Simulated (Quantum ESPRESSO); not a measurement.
# ScF3: band edges, effective masses and transport

Aim: where do the bands of ScF3 have their extrema, how heavy are electrons and holes, and what Seebeck coefficient follows?

Program: Quantum ESPRESSO 7.5. Level of theory: DFT LDA, scalar-relativistic, plane waves, PseudoDojo norm-conserving pseudopotentials. Results are calculated unless marked as measured.

## Step 1: Set-up

The structure is cubic, space group Pm-3m (No. 221). The conventional cell has a = 4.012 Å, b = 4.012 Å, c = 4.012 Å, α = 90.00°, β = 90.00°, γ = 90.00°. Sc has 6 F at 2.01 Å nearest. Nearest to F lie 2 Sc at 2.01 Å. Farther neighbours and most contacts between anions are not listed.

## Step 2: A first look on a coarse mesh

A cheap first run: it tells metal from semiconductor and sets the mesh and the occupations of what follows.

File probe.in:

```
&CONTROL
  calculation = 'scf'
  prefix      = 'x'
  outdir      = './tmp'
  pseudo_dir  = './pseudo'
  tprnfor     = .true.
  tstress     = .true.
  verbosity   = 'high'
/
&SYSTEM
  ibrav       = 0
  nat         = 4
  ntyp        = 2
  ecutwfc     = 84.0
  occupations = 'smearing'
  smearing    = 'gaussian'
  degauss     = 0.01
/
&ELECTRONS
  conv_thr         = 1.0d-07
  mixing_beta      = 0.7
  electron_maxstep = 100
/
ATOMIC_SPECIES
 Sc     44.9559  Sc.upf
 F      18.9984  F.upf
CELL_PARAMETERS angstrom
     4.012450000    0.000000000    0.000000000
     0.000000000    4.012450000    0.000000000
     0.000000000    0.000000000    4.012450000
ATOMIC_POSITIONS crystal
 Sc     0.000000000   0.000000000   0.000000000
 F      0.500000000   0.000000000   0.000000000
 F      0.000000000   0.500000000   0.000000000
 F      0.000000000   0.000000000   0.500000000
K_POINTS automatic
 4 4 4 0 0 0
```

Command:

```
> OMP_NUM_THREADS=1 mpirun -n 4 pw.x -nk 4 -in probe.in > probe.out
```

The log of the run:

```text
Program PWSCF v.7.5

     This program is part of the open-source Quantum ESPRESSO suite
     for quantum simulation of materials; please cite
         "P. Giannozzi et al., J. Phys.:Condens. Matter 21 395502 (2009);
         "P. Giannozzi et al., J. Phys.:Condens. Matter 29 465901 (2017);
         "P. Giannozzi et al., J. Chem. Phys. 152 154105 (2020);
     in publications or presentations arising from this work. More details at

     Message from routine setup:
     using ibrav=0 with symmetry is DISCOURAGED, use correct ibrav instead

     G-vector sticks info
     --------------------
     sticks:   dense  smooth     PW     G-vecs:    dense   smooth      PW
     Sum        1541    1541    437                45385    45385    7123

     Using Slab Decomposition

     bravais-lattice index     =            0
     lattice parameter (alat)  =       7.5824  a.u.
     unit-cell volume          =     435.9388 (a.u.)^3
     number of atoms/cell      =            4
     number of atomic types    =            2
     number of electrons       =        32.00
     number of Kohn-Sham states=           20
     kinetic-energy cutoff     =      84.0000  Ry
     charge density cutoff     =     336.0000  Ry
     scf convergence threshold =      1.0E-07
     mixing beta               =       0.7000
     number of iterations used =            8  plain     mixing
     Exchange-correlation= SLA  PW   NOGX NOGC
                           (   1   4   0   0   0   0   0)

     celldm(1)=   7.582432  celldm(2)=   0.000000  celldm(3)=   0.000000
     celldm(4)=   0.000000  celldm(5)=   0.000000  celldm(6)=   0.000000

     crystal axes: (cart. coord. in units of alat)
               a(1) = (   1.000000   0.000000   0.000000 )
               a(2) = (   0.000000   1.000000   0.000000 )
               a(3) = (   0.000000   0.000000   1.000000 )

     reciprocal axes: (cart. coord. in units 2 pi/alat)
               b(1) = (  1.000000  0.000000  0.000000 )
               b(2) = (  0.000000  1.000000  0.000000 )
               b(3) = (  0.000000  0.000000  1.000000 )

     PseudoPot. # 1 for Sc read from file:
     ./pseudo/Sc.upf
     Pseudo is Norm-conserving + core correction, Zval = 11.0
     Using radial grid of 1622 points,  6 beta functions with:
                l(1) =   0
                l(2) =   0
                l(3) =   1
                l(4) =   1
                l(5) =   2
                l(6) =   2

     PseudoPot. # 2 for F  read from file:
     ./pseudo/F.upf
     Pseudo is Norm-conserving + core correction, Zval =  7.0
     Using radial grid of  824 points,  5 beta functions with:
                l(1) =   0
                l(2) =   0
                l(3) =   1
                l(4) =   1
                l(5) =   2

     atomic species   valence    mass     pseudopotential
     Sc               11.00    44.95590     Sc( 1.00)
     F                 7.00    18.99840     F ( 1.00)

     48 Sym. Ops., with inversion, found

                                    s                        frac. trans.

      isym =  1     identity

 cryst.   s( 1) = (     1          0          0      )
                  (     0          1          0      )
                  (     0          0          1      )

 cart.    s( 1) = (  1.0000000  0.0000000  0.0000000 )
                  (  0.0000000  1.0000000  0.0000000 )
                  (  0.0000000  0.0000000  1.0000000 )

      isym =  2     180 deg rotation - cart. axis [0,0,1]

 cryst.   s( 2) = (    -1          0          0      )
                  (     0         -1          0      )
                  (     0          0          1      )

 cart.    s( 2) = ( -1.0000000  0.0000000  0.0000000 )
                  (  0.0000000 -1.0000000  0.0000000 )
                  (  0.0000000  0.0000000  1.0000000 )

      isym =  3     180 deg rotation - cart. axis [0,1,0]

 cryst.   s( 3) = (    -1          0          0      )
                  (     0          1          0      )
                  (     0          0         -1      )

 cart.    s( 3) = ( -1.0000000  0.0000000  0.0000000 )
                  (  0.0000000  1.0000000  0.0000000 )
                  (  0.0000000  0.0000000 -1.0000000 )

      isym =  4     180 deg rotation - cart. axis [1,0,0]

 cryst.   s( 4) = (     1          0          0      )
                  (     0         -1          0      )
                  (     0          0         -1      )

 cart.    s( 4) = (  1.0000000  0.0000000  0.0000000 )
                  (  0.0000000 -1.0000000  0.0000000 )
                  (  0.0000000  0.0000000 -1.0000000 )

      isym =  5     180 deg rotation - cart. axis [1,1,0]

 cryst.   s( 5) = (     0          1          0      )
[...]
cart.    s( 5) = (  0.0000000  1.0000000  0.0000000 )
[...]
isym =  6     180 deg rotation - cart. axis [1,-1,0]

 cryst.   s( 6) = (     0         -1          0      )
[...]
cart.    s( 6) = (  0.0000000 -1.0000000  0.0000000 )
[...]
isym =  7      90 deg rotation - cart. axis [0,0,-1]

 cryst.   s( 7) = (     0         -1          0      )
[...]
cart.    s( 7) = (  0.0000000  1.0000000  0.0000000 )
[...]
isym =  8      90 deg rotation - cart. axis [0,0,1]

 cryst.   s( 8) = (     0          1          0      )
[...]
cart.    s( 8) = (  0.0000000 -1.0000000  0.0000000 )
[...]
isym =  9     180 deg rotation - cart. axis [1,0,1]

 cryst.   s( 9) = (     0          0          1      )
[...]
cart.    s( 9) = (  0.0000000  0.0000000  1.0000000 )
[...]
isym = 10     180 deg rotation - cart. axis [-1,0,1]

 cryst.   s(10) = (     0          0         -1      )
[...]
cart.    s(10) = (  0.0000000  0.0000000 -1.0000000 )
[...]
isym = 11      90 deg rotation - cart. axis [0,1,0]

 cryst.   s(11) = (     0          0         -1      )
[...]
cart.    s(11) = (  0.0000000  0.0000000  1.0000000 )
[...]
isym = 12      90 deg rotation - cart. axis [0,-1,0]

 cryst.   s(12) = (     0          0          1      )
[...]
cart.    s(12) = (  0.0000000  0.0000000 -1.0000000 )
[...]
isym = 13     180 deg rotation - cart. axis [0,1,1]

 cryst.   s(13) = (    -1          0          0      )
[...]
cart.    s(13) = ( -1.0000000  0.0000000  0.0000000 )
[...]
occupation numbers
     1.0000   1.0000   1.0000   1.0000   1.0000   1.0000   1.0000   1.0000
     1.0000   1.0000   1.0000   1.0000   1.0000   1.0000   1.0000   1.0000
     0.0000   0.0000   0.0000   0.0000

          k = 0.0000 0.2500 0.2500 (  5670 PWs)   bands (ev):

   -45.9543 -25.1552 -25.1522 -24.9241 -20.0369 -19.5940 -19.5207  -2.9852
    -2.9409  -2.2253  -2.2207  -1.4871  -1.4573  -1.4203  -1.3849  -0.9650
     6.0947   6.1196   6.4727   7.7595

     occupation numbers
     1.0000   1.0000   1.0000   1.0000   1.0000   1.0000   1.0000   1.0000
     1.0000   1.0000   1.0000   1.0000   1.0000   1.0000   1.0000   1.0000
     0.0000   0.0000   0.0000   0.0000

          k = 0.0000 0.2500-0.5000 (  5676 PWs)   bands (ev):

[...]
6.1264   6.5637   6.8772   7.8870

     occupation numbers
[...]
0.0000   0.0000   0.0000   0.0000

          k = 0.0000-0.5000-0.5000 (  5656 PWs)   bands (ev):

[...]
6.5827   6.5827   7.2281   8.0794

     occupation numbers
[...]
0.0000   0.0000   0.0000   0.0000

          k = 0.2500 0.2500 0.2500 (  5674 PWs)   bands (ev):

[...]
6.4591   6.5065   6.5065   8.7953

     occupation numbers
[...]
0.0000   0.0000   0.0000   0.0000

          k = 0.2500 0.2500-0.5000 (  5660 PWs)   bands (ev):

[...]
6.5091   6.8796   6.9120   8.8060

     occupation numbers
[...]
0.0000   0.0000   0.0000   0.0000

          k = 0.2500-0.5000-0.5000 (  5684 PWs)   bands (ev):

   -45.9468 -25.3482 -25.3482 -25.1458 -19.5591 -19.1217 -19.1217  -3.7364
    -3.6609  -2.9240  -2.8636  -2.5295  -2.5295  -0.8756  -0.8756  -0.6083
     6.9153   6.9153   7.2510   9.1809

     occupation numbers
     1.0000   1.0000   1.0000   1.0000   1.0000   1.0000   1.0000   1.0000
     1.0000   1.0000   1.0000   1.0000   1.0000   1.0000   1.0000   1.0000
     0.0000   0.0000   0.0000   0.0000

          k =-0.5000-0.5000-0.5000 (  5616 PWs)   bands (ev):

   -45.9443 -25.3454 -25.3454 -25.3454 -19.1191 -19.1191 -19.1191  -3.7636
    -3.6572  -3.6572  -2.8964  -2.8964  -2.8964  -0.6059  -0.6059  -0.6059
     7.2763   7.2763   7.2763  10.2017

     occupation numbers
     1.0000   1.0000   1.0000   1.0000   1.0000   1.0000   1.0000   1.0000
     1.0000   1.0000   1.0000   1.0000   1.0000   1.0000   1.0000   1.0000
     0.0000   0.0000   0.0000   0.0000

     the Fermi energy is     4.2020 ev

!    total energy              =    -244.84424681 Ry
     estimated scf accuracy    <       0.00000005 Ry
     smearing contrib. (-TS)   =      -0.00000000 Ry
     internal energy E=F+TS    =    -244.84424681 Ry

     The total energy is F=E-TS. E is the sum of the following terms:
     one-electron contribution =    -159.39537415 Ry
     hartree contribution      =      91.72650830 Ry
     xc contribution           =     -48.45970866 Ry
     ewald contribution        =    -128.71567231 Ry

     convergence has been achieved in   7 iterations

     Forces acting on atoms (cartesian axes, Ry/au):

     atom    1 type  1   force =     0.00000000    0.00000000    0.00000000
     atom    2 type  2   force =     0.00000000    0.00000000    0.00000000
     atom    3 type  2   force =     0.00000000    0.00000000    0.00000000
     atom    4 type  2   force =     0.00000000    0.00000000    0.00000000
     The non-local contrib.  to forces
     atom    1 type  1   force =     0.00000000    0.00000000    0.00000000
     atom    2 type  2   force =     0.00000000    0.00000000    0.00000000
     atom    3 type  2   force =     0.00000000    0.00000000    0.00000000
     atom    4 type  2   force =     0.00000000    0.00000000    0.00000000
     The ionic contribution  to forces
     atom    1 type  1   force =    -0.00000000   -0.00000000   -0.00000000
     atom    2 type  2   force =     0.00000000   -0.00000000   -0.00000000
     atom    3 type  2   force =    -0.00000000    0.00000000   -0.00000000
     atom    4 type  2   force =    -0.00000000   -0.00000000    0.00000000
     The local contribution  to forces
     atom    1 type  1   force =     0.00000000    0.00000000   -0.00000000
     atom    2 type  2   force =     0.00000000    0.00000000    0.00000000
     atom    3 type  2   force =     0.00000000    0.00000000    0.00000000
     atom    4 type  2   force =    -0.00000000    0.00000000    0.00000000
     The core correction contribution to forces
[...]
The Hubbard contrib.    to forces
     atom    1 type  1   force =     0.00000000    0.00000000    0.00000000
     atom    2 type  2   force =     0.00000000    0.00000000    0.00000000
     atom    3 type  2   force =     0.00000000    0.00000000    0.00000000
     atom    4 type  2   force =     0.00000000    0.00000000    0.00000000
     The SCF correction term to forces
     atom    1 type  1   force =     0.00000000   -0.00000000    0.00000000
     atom    2 type  2   force =    -0.00000000    0.00000000   -0.00000000
     atom    3 type  2   force =    -0.00000000   -0.00000000    0.00000000
     atom    4 type  2   force =    -0.00000000   -0.00000000    0.00000000

     Total force =     0.000000     Total SCF correction =     0.000000

     Computing stress (Cartesian axis) and pressure

          total   stress  (Ry/bohr**3)                   (kbar)     P=      -31.65
  -0.00021516   0.00000000   0.00000000          -31.65        0.00        0.00
   0.00000000  -0.00021516   0.00000000            0.00      -31.65        0.00
   0.00000000   0.00000000  -0.00021516            0.00        0.00      -31.65

     kinetic stress (kbar)  29615.51      0.00      0.00
                                0.00  29615.51      0.00
                                0.00      0.00  29615.51

     local   stress (kbar) -18285.24      0.00     -0.00
                                0.00 -18285.24     -0.00
                               -0.00     -0.00 -18285.24

     nonloc. stress (kbar)  -2395.51      0.00      0.00
                                0.00  -2395.51      0.00
                                0.00      0.00  -2395.51

     hartree stress (kbar)  10317.53     -0.00      0.00
                               -0.00  10317.53      0.00
                                0.00      0.00  10317.53

     exc-cor stress (kbar)  -1605.86      0.00      0.00
                                0.00  -1605.86      0.00
                                0.00      0.00  -1605.86

     corecor stress (kbar)  -3199.97     -0.00      0.00
                               -0.00  -3199.97     -0.00
                                0.00     -0.00  -3199.97

     ewald   stress (kbar) -14478.13     -0.00      0.00
                               -0.00 -14478.13      0.00
                                0.00      0.00 -14478.13

     hubbard stress (kbar)      0.00      0.00      0.00
                                0.00      0.00      0.00
                                0.00      0.00      0.00

     DFT-D   stress (kbar)      0.00      0.00      0.00
[...]
XDM     stress (kbar)      0.00      0.00      0.00
[...]
dft-nl  stress (kbar)      0.00      0.00      0.00
                                0.00      0.00      0.00
                                0.00      0.00      0.00

     TS-vdW  stress (kbar)      0.00      0.00      0.00
                                0.00      0.00      0.00
                                0.00      0.00      0.00

     MDB     stress (kbar)      0.00      0.00      0.00
                                0.00      0.00      0.00
                                0.00      0.00      0.00

     3D-RISM stress (kbar)      0.00      0.00      0.00
                                0.00      0.00      0.00
                                0.00      0.00      0.00

     Writing all to output data dir ./tmp/x.save/ :
     XML data file, charge density, pseudopotentials, collected wavefunctions

   JOB DONE.
```

The job ended after 4.8 s (4 MPI ranks of Intel Xeon Platinum 8559C (Emerald Rapids), shared host; peak memory 0.09 GiB).

A gap read on the k-mesh alone can miss the band edges.

Numbers from this step:

```yaml
free_energy: -3331.2757 eV
energy_per_atom: -832.8189 eV
volume_per_atom: 16.15 Å³
pressure: -3.165 GPa
gap_on_the_ground_state_mesh: 6.236 eV
```

The cell starts stretched (-3.2 GPa), and the mesh shows a gap of 6.24 eV.

[end of part 1 of 5]

[Launcher and loader lines and one remark on files are left out of these logs.]

[Logs are printed without paths, hosts, clocks, repeated set-up lines and the standing remarks that a program may print on its own settings, such as how far it seeks lower states.]

[Hosts, paths, dates, database ids (printed as entryN), source tags and the programs' standing remarks are cut or masked in the printed files.]
